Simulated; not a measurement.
## What other settings do to the phonons of CeSb (Fm-3m)

Wanted: the effect of changed and faulty phonon settings on CeSb (Fm-3m).

Calculated with an electronic-structure code; DFT PBEsol, scalar-relativistic, plane waves, PAW.

Most raw output is cut from this account.

The database entry behind the starting cell differs from later determinations by our own check (about 0.3 % short), so it need not match the best structure at ambient conditions.

In doubt: a part-filled 4f shell, where there is one, can sit in one of many states, so energies may not be the lowest and differences between runs may mislead; derivatives with an open 4f shell can jump between states, which bears on forces and vibrations.

### 1. The structure

Symmetry: Fm-3m, No. 225, cubic system. The conventional cell has a = 6.267 Å, b = 6.267 Å, c = 6.267 Å, α = 90.00°, β = 90.00°, γ = 90.00°. Ce has 6 Sb at 3.13 Å nearest. Nearest to Sb lie 6 Ce at 3.13 Å. Farther neighbours are not listed.

### 2. Zone-centre response

The cell comes from relaxations at this level that are not shown. The zone centre comes first: it holds the modes that light can see, as far as symmetry allows. No field response is asked, since the mesh shows no gap.

File input.yaml:

```yaml
crystal:
  lattice:
    - [0.0, 3.1336915137, 3.1336915137]
    - [3.1336915137, 0.0, 3.1336915137]
    - [3.1336915137, 3.1336915137, 0.0]
  atoms:
    - { symbol: Ce, position: [0.0, 0.0, 0.0], spin: 0.78 }
    - { symbol: Sb, position: [0.5, 0.5, 0.5] }
kpoints:
  mp_grid: { grid: [12, 12, 12] }
hamiltonian:
  xc: pbesol
scf:
  occupations: { method: gaussian, width: 0.15 }
output:
  eigenvalues: true
  populations: true
magnetization:
  spin_polarized: true
phonons:
  method: dfpt
```

Started as:

```console
> dft run input.yaml --threads 8 --pin off --max-ram 14336MiB --backend cpu --events-out ev --progress --plain --runs-dir out
```

It took 20 s on 8 threads of Intel Xeon Platinum 8488C (Sapphire Rapids), shared host; peak memory 1.6 GiB.

Numbers from this step:

- magnetization: 0.7702 μB
- absolute magnetization: 0.8260 μB
- site moments: 0.7134, -0.02623 μB
- volume per atom: 30.77 Å³
- gap on the k-mesh: 0 eV
- sum-rule residual before enforcement: 3.59e-5 eV/Å²
- point group: m-3m
- highest optical mode at the zone centre (no LO-TO term): 155.6 cm⁻¹
- lowest optical zone-centre mode: 155.6 cm⁻¹

Patterns of degenerate modes are one choice out of their space. The modes at Γ (shares of kinetic energy by element, %):

| mode | frequency (cm⁻¹) | symmetry | Ce % | Sb % |
| --- | --- | --- | --- | --- |
| 1 | 0.0 | acoustic | 54 | 46 |
| 2 | 0.0 | acoustic | 54 | 46 |
| 3 | 0.0 | acoustic | 54 | 46 |
| 4 | 155.6 | T1u | 46 | 54 |
| 5 | 155.6 | T1u | 46 | 54 |
| 6 | 155.6 | T1u | 46 | 54 |

Displacements in mode 5 (155.6 cm⁻¹), the largest set to 1:
```
Ce1  0.00  0.00 -0.87
Sb2  0.00  0.00  1.00
```

Before it was imposed, the acoustic sum rule was missed by 3.6e-5 eV/Å². Small misses are needed for a sound result but don't prove that mesh and cutoff are converged. The lowest optical mode is real, 156 cm⁻¹.

### 3. Response at finite wavevector

Stability and thermal properties need the whole zone. Linear response on a 4×4×4 q mesh gives force constants as far as a supercell of that size would.

input.yaml: that of step 2 with these lines changed.

```diff
@@ -21 +21,8 @@
   method: dfpt
+  qmesh: [4, 4, 4]
+  temperatures: { t_max: 1000, t_step: 50 }
+  qpath:
+    path:
+      - [[0.0, 0.0, 0.0], [0.5, 0.0, 0.5], [0.625, 0.25, 0.625]]
+      - [[0.375, 0.375, 0.75], [0.0, 0.0, 0.0], [0.5, 0.5, 0.5], [0.5, 0.25, 0.75], [0.5, 0.0, 0.5]]
+    npoints: 10
```

Wall time 8.1 min (8 threads); peak memory 9.1 GiB; 58 min of CPU time.

Numbers from this step:

```
sum-rule residual before enforcement                    : 3.00e-5 eV/Å²
lowest frequency on the path                            : 0 cm⁻¹
highest frequency on the path or at a solved wavevector : 155.6 cm⁻¹
mean frequency                                          : 110.6 cm⁻¹
Debye temperature (second moment)                       : 216 K
logarithmic mean frequency                              : 103.3 cm⁻¹
lowest mode on the q mesh (acoustic modes at Γ apart)   : 37.55 cm⁻¹
zero-point energy per atom                              : 20.56 meV
heat capacity at 300 K                                  : 24.31 J/(mol atoms K)
vibrational entropy at 300 K                            : 42.78 J/(mol atoms K)
```

Frequencies (cm⁻¹) solved at each irreducible wavevector; negative means imaginary. Frequencies by wavevector, by row:

| q in reciprocal lattice units | star | mode 1 | mode 2 | mode 3 | mode 4 | mode 5 | mode 6 |
| --- | --- | --- | --- | --- | --- | --- | --- |
| 0 0 0 | 1 | 0 | 0 | 0 | 155.6 | 155.6 | 155.6 |
| 0 0 0.25 | 8 | 63.2 | 63.2 | 74.5 | 143.2 | 143.2 | 146.1 |
| 0 0 -0.5 | 4 | 108.6 | 108.6 | 117.1 | 117.1 | 122 | 137.6 |
| 0 0.25 0.25 | 6 | 37.5 | 37.5 | 109.9 | 123.5 | 153.2 | 153.2 |
| 0 0.25 -0.5 | 24 | 78.5 | 80.8 | 91 | 139.8 | 141.7 | 146.9 |
| 0 0.25 -0.25 | 12 | 49.7 | 106.5 | 119.7 | 120.1 | 127.7 | 152.5 |
| 0 -0.5 -0.5 | 3 | 57.7 | 57.7 | 69.9 | 150.9 | 150.9 | 152 |
| 0.25 -0.5 -0.25 | 6 | 62.6 | 62.6 | 119 | 122.8 | 151.6 | 151.6 |

Symmetry leaves 8 wavevectors to solve. The lowest mode among them, the acoustic zeros apart, lies at q = (0, 0.25, 0.25) and is real, 37.5 cm⁻¹.

### 4. Test: SCF threshold 1e-05 eV

The change under test: SCF threshold 1e-05 eV. Left out, the threshold of a response run is 1e-10 eV or tighter, since second derivatives need a tighter ground state than energies do; the typed value is looser. Against the base run the input also has a 2×2×2 q mesh and a cap on SCF iterations.

input.yaml: that of step 3 with these lines changed.

```diff
@@ -14,2 +14,4 @@
   occupations: { method: gaussian, width: 0.15 }
+  max_iter: 80
+  convergence: { dr2_threshold: 1.0e-05 }
 output:
@@ -21,3 +23,3 @@
   method: dfpt
-  qmesh: [4, 4, 4]
+  qmesh: [2, 2, 2]
   temperatures: { t_max: 1000, t_step: 50 }
```

The job ended after 74 s (8 threads; peak memory 3.6 GiB).

This step gave:

* magnetization: 0.7703 μB
* absolute magnetization: 0.8261 μB
* site moments: 0.7134, -0.02624 μB
* sum-rule residual before enforcement: 0.006996 eV/Å²
* mean frequency: 111.3 cm⁻¹
* Debye temperature (second moment): 217 K
* logarithmic mean frequency: 104.9 cm⁻¹
* lowest mode on the q mesh (acoustic modes at Γ apart): 57.69 cm⁻¹
* zero-point energy per atom: 20.7 meV
* heat capacity at 300 K: 24.30 J/(mol atoms K)
* vibrational entropy at 300 K: 42.41 J/(mol atoms K)

Frequencies (cm⁻¹) solved at each irreducible wavevector; negative means imaginary. Frequencies by wavevector, by row:

| q in reciprocal lattice units | star | mode 1 | mode 2 | mode 3 | mode 4 | mode 5 | mode 6 |
| --- | --- | --- | --- | --- | --- | --- | --- |
| 0 0 0 | 1 | 0 | 0 | 0 | 155.6 | 155.6 | 155.6 |
| 0 0 -0.5 | 4 | 108.6 | 108.6 | 117.1 | 117.1 | 122 | 137.6 |
| 0 -0.5 -0.5 | 3 | 57.7 | 57.7 | 69.9 | 150.9 | 150.9 | 152 |

Patterns of degenerate modes are one choice out of their space. The modes at Γ (shares of kinetic energy by element, %):

| mode | frequency (cm⁻¹) | symmetry | Ce % | Sb % |
| --- | --- | --- | --- | --- |
| 1 | 0.0 | acoustic | 53 | 47 |
| 2 | 0.0 | acoustic | 54 | 46 |
| 3 | 0.0 | acoustic | 54 | 46 |
| 4 | 155.6 | T1u | 46 | 54 |
| 5 | 155.6 | T1u | 46 | 54 |
| 6 | 155.6 | T1u | 46 | 54 |

With SCF threshold 1e-05 eV the modes at Γ move by less than 0.1 cm⁻¹. The program converged the ground state far past the typed threshold, as a response run does, so the frequencies hardly move; the sum-rule residuals can still show it.

### 5. Test: Methfessel-Paxton smearing 0.05 eV

The change under test: Methfessel-Paxton smearing 0.05 eV. Smearing changes how the states near the Fermi level or the gap screen a displacement. Against the base run the input also has a 2×2×2 q mesh.

input.yaml: that of step 4 with these lines changed.

```diff
@@ -13,5 +13,3 @@
 scf:
-  occupations: { method: gaussian, width: 0.15 }
-  max_iter: 80
-  convergence: { dr2_threshold: 1.0e-05 }
+  occupations: { method: methfessel_paxton, width: 0.05 }
 output:
```

It took 61 s on 8 threads; peak memory 3.5 GiB; 7.3 min of CPU time.

Numbers from this step:

* magnetization: 0.7849 μB
* absolute magnetization: 0.8393 μB
* site moments: 0.7159, -0.02560 μB
* sum-rule residual before enforcement: 6.51e-5 eV/Å²
* highest frequency on the path or at a solved wavevector: 155.8 cm⁻¹
* mean frequency: 111.7 cm⁻¹
* logarithmic mean frequency: 105.2 cm⁻¹
* highest optical mode at the zone centre (no LO-TO term): 155.8 cm⁻¹
* lowest optical zone-centre mode: 155.8 cm⁻¹
* lowest mode on the q mesh (acoustic modes at Γ apart): 58.05 cm⁻¹
* zero-point energy per atom: 20.76 meV
* vibrational entropy at 300 K: 42.33 J/(mol atoms K)

Frequencies (cm⁻¹) solved at each irreducible wavevector; negative means imaginary. Frequencies by wavevector, by row:

| q in reciprocal lattice units | star | mode 1 | mode 2 | mode 3 | mode 4 | mode 5 | mode 6 |
| --- | --- | --- | --- | --- | --- | --- | --- |
| 0 0 0 | 1 | 0 | 0 | 0 | 155.8 | 155.8 | 155.8 |
| 0 0 -0.5 | 4 | 109.1 | 109.1 | 117.8 | 117.8 | 121.3 | 138.2 |
| 0 -0.5 -0.5 | 3 | 58 | 58 | 69.5 | 151.4 | 151.4 | 152.3 |

Patterns of degenerate modes are one choice out of their space. Modes at Γ, with each element's share of the kinetic energy:

| mode | frequency (cm⁻¹) | symmetry | Ce % | Sb % |
| --- | --- | --- | --- | --- |
| 1 | 0.0 | acoustic | 53 | 47 |
| 2 | 0.0 | acoustic | 54 | 46 |
| 3 | 0.0 | acoustic | 54 | 46 |
| 4 | 155.8 | T1u | 46 | 54 |
| 5 | 155.8 | T1u | 46 | 54 |
| 6 | 155.8 | T1u | 46 | 54 |

With Methfessel-Paxton smearing 0.05 eV the modes at Γ move by up to 0.1 cm⁻¹.

### 6. Summary of results

| Quantity | Value |
| --- | --- |
| highest optical mode at the zone centre (no LO-TO term), base | 156 cm⁻¹ |
| lowest optical zone-centre mode, base | 156 cm⁻¹ |
| highest optical mode at the zone centre (no LO-TO term), SCF threshold 1e-05 eV | 156 cm⁻¹ |
| lowest optical zone-centre mode, SCF threshold 1e-05 eV | 156 cm⁻¹ |
| highest optical mode at the zone centre (no LO-TO term), Methfessel-Paxton smearing 0.05 eV | 156 cm⁻¹ |
| lowest optical zone-centre mode, Methfessel-Paxton smearing 0.05 eV | 156 cm⁻¹ |

What this shows: With SCF threshold 1e-05 eV the modes at Γ move by less than 0.1 cm⁻¹. The program converged the ground state far past the typed threshold, as a response run does, so the frequencies hardly move; the sum-rule residuals can still show it. With Methfessel-Paxton smearing 0.05 eV the modes at Γ move by up to 0.1 cm⁻¹. The ferromagnetic order comes from parallel starting moments and need not be the ground state. With no gap, or one that is small against the smearing, the frequencies hang on the k mesh and the smearing, most of all near Kohn anomalies. The 4f shell is treated without a U, so valence and screening may be off. Spin-orbit coupling is left out, which can matter for the heavy elements here. A phonon run warned that its eigensolver left some bands unconverged in a pass. These are harmonic frequencies at zero temperature: anharmonic shifts, linewidths and thermal expansion are left out.

[Logs are printed without paths, hosts, clocks, repeated set-up lines and the standing remarks that a program may print on its own settings, such as how far it seeks lower states.]

[Hosts, paths, dates, database ids (printed as entryN), source tags and the programs' standing remarks are cut or masked in the printed files.]
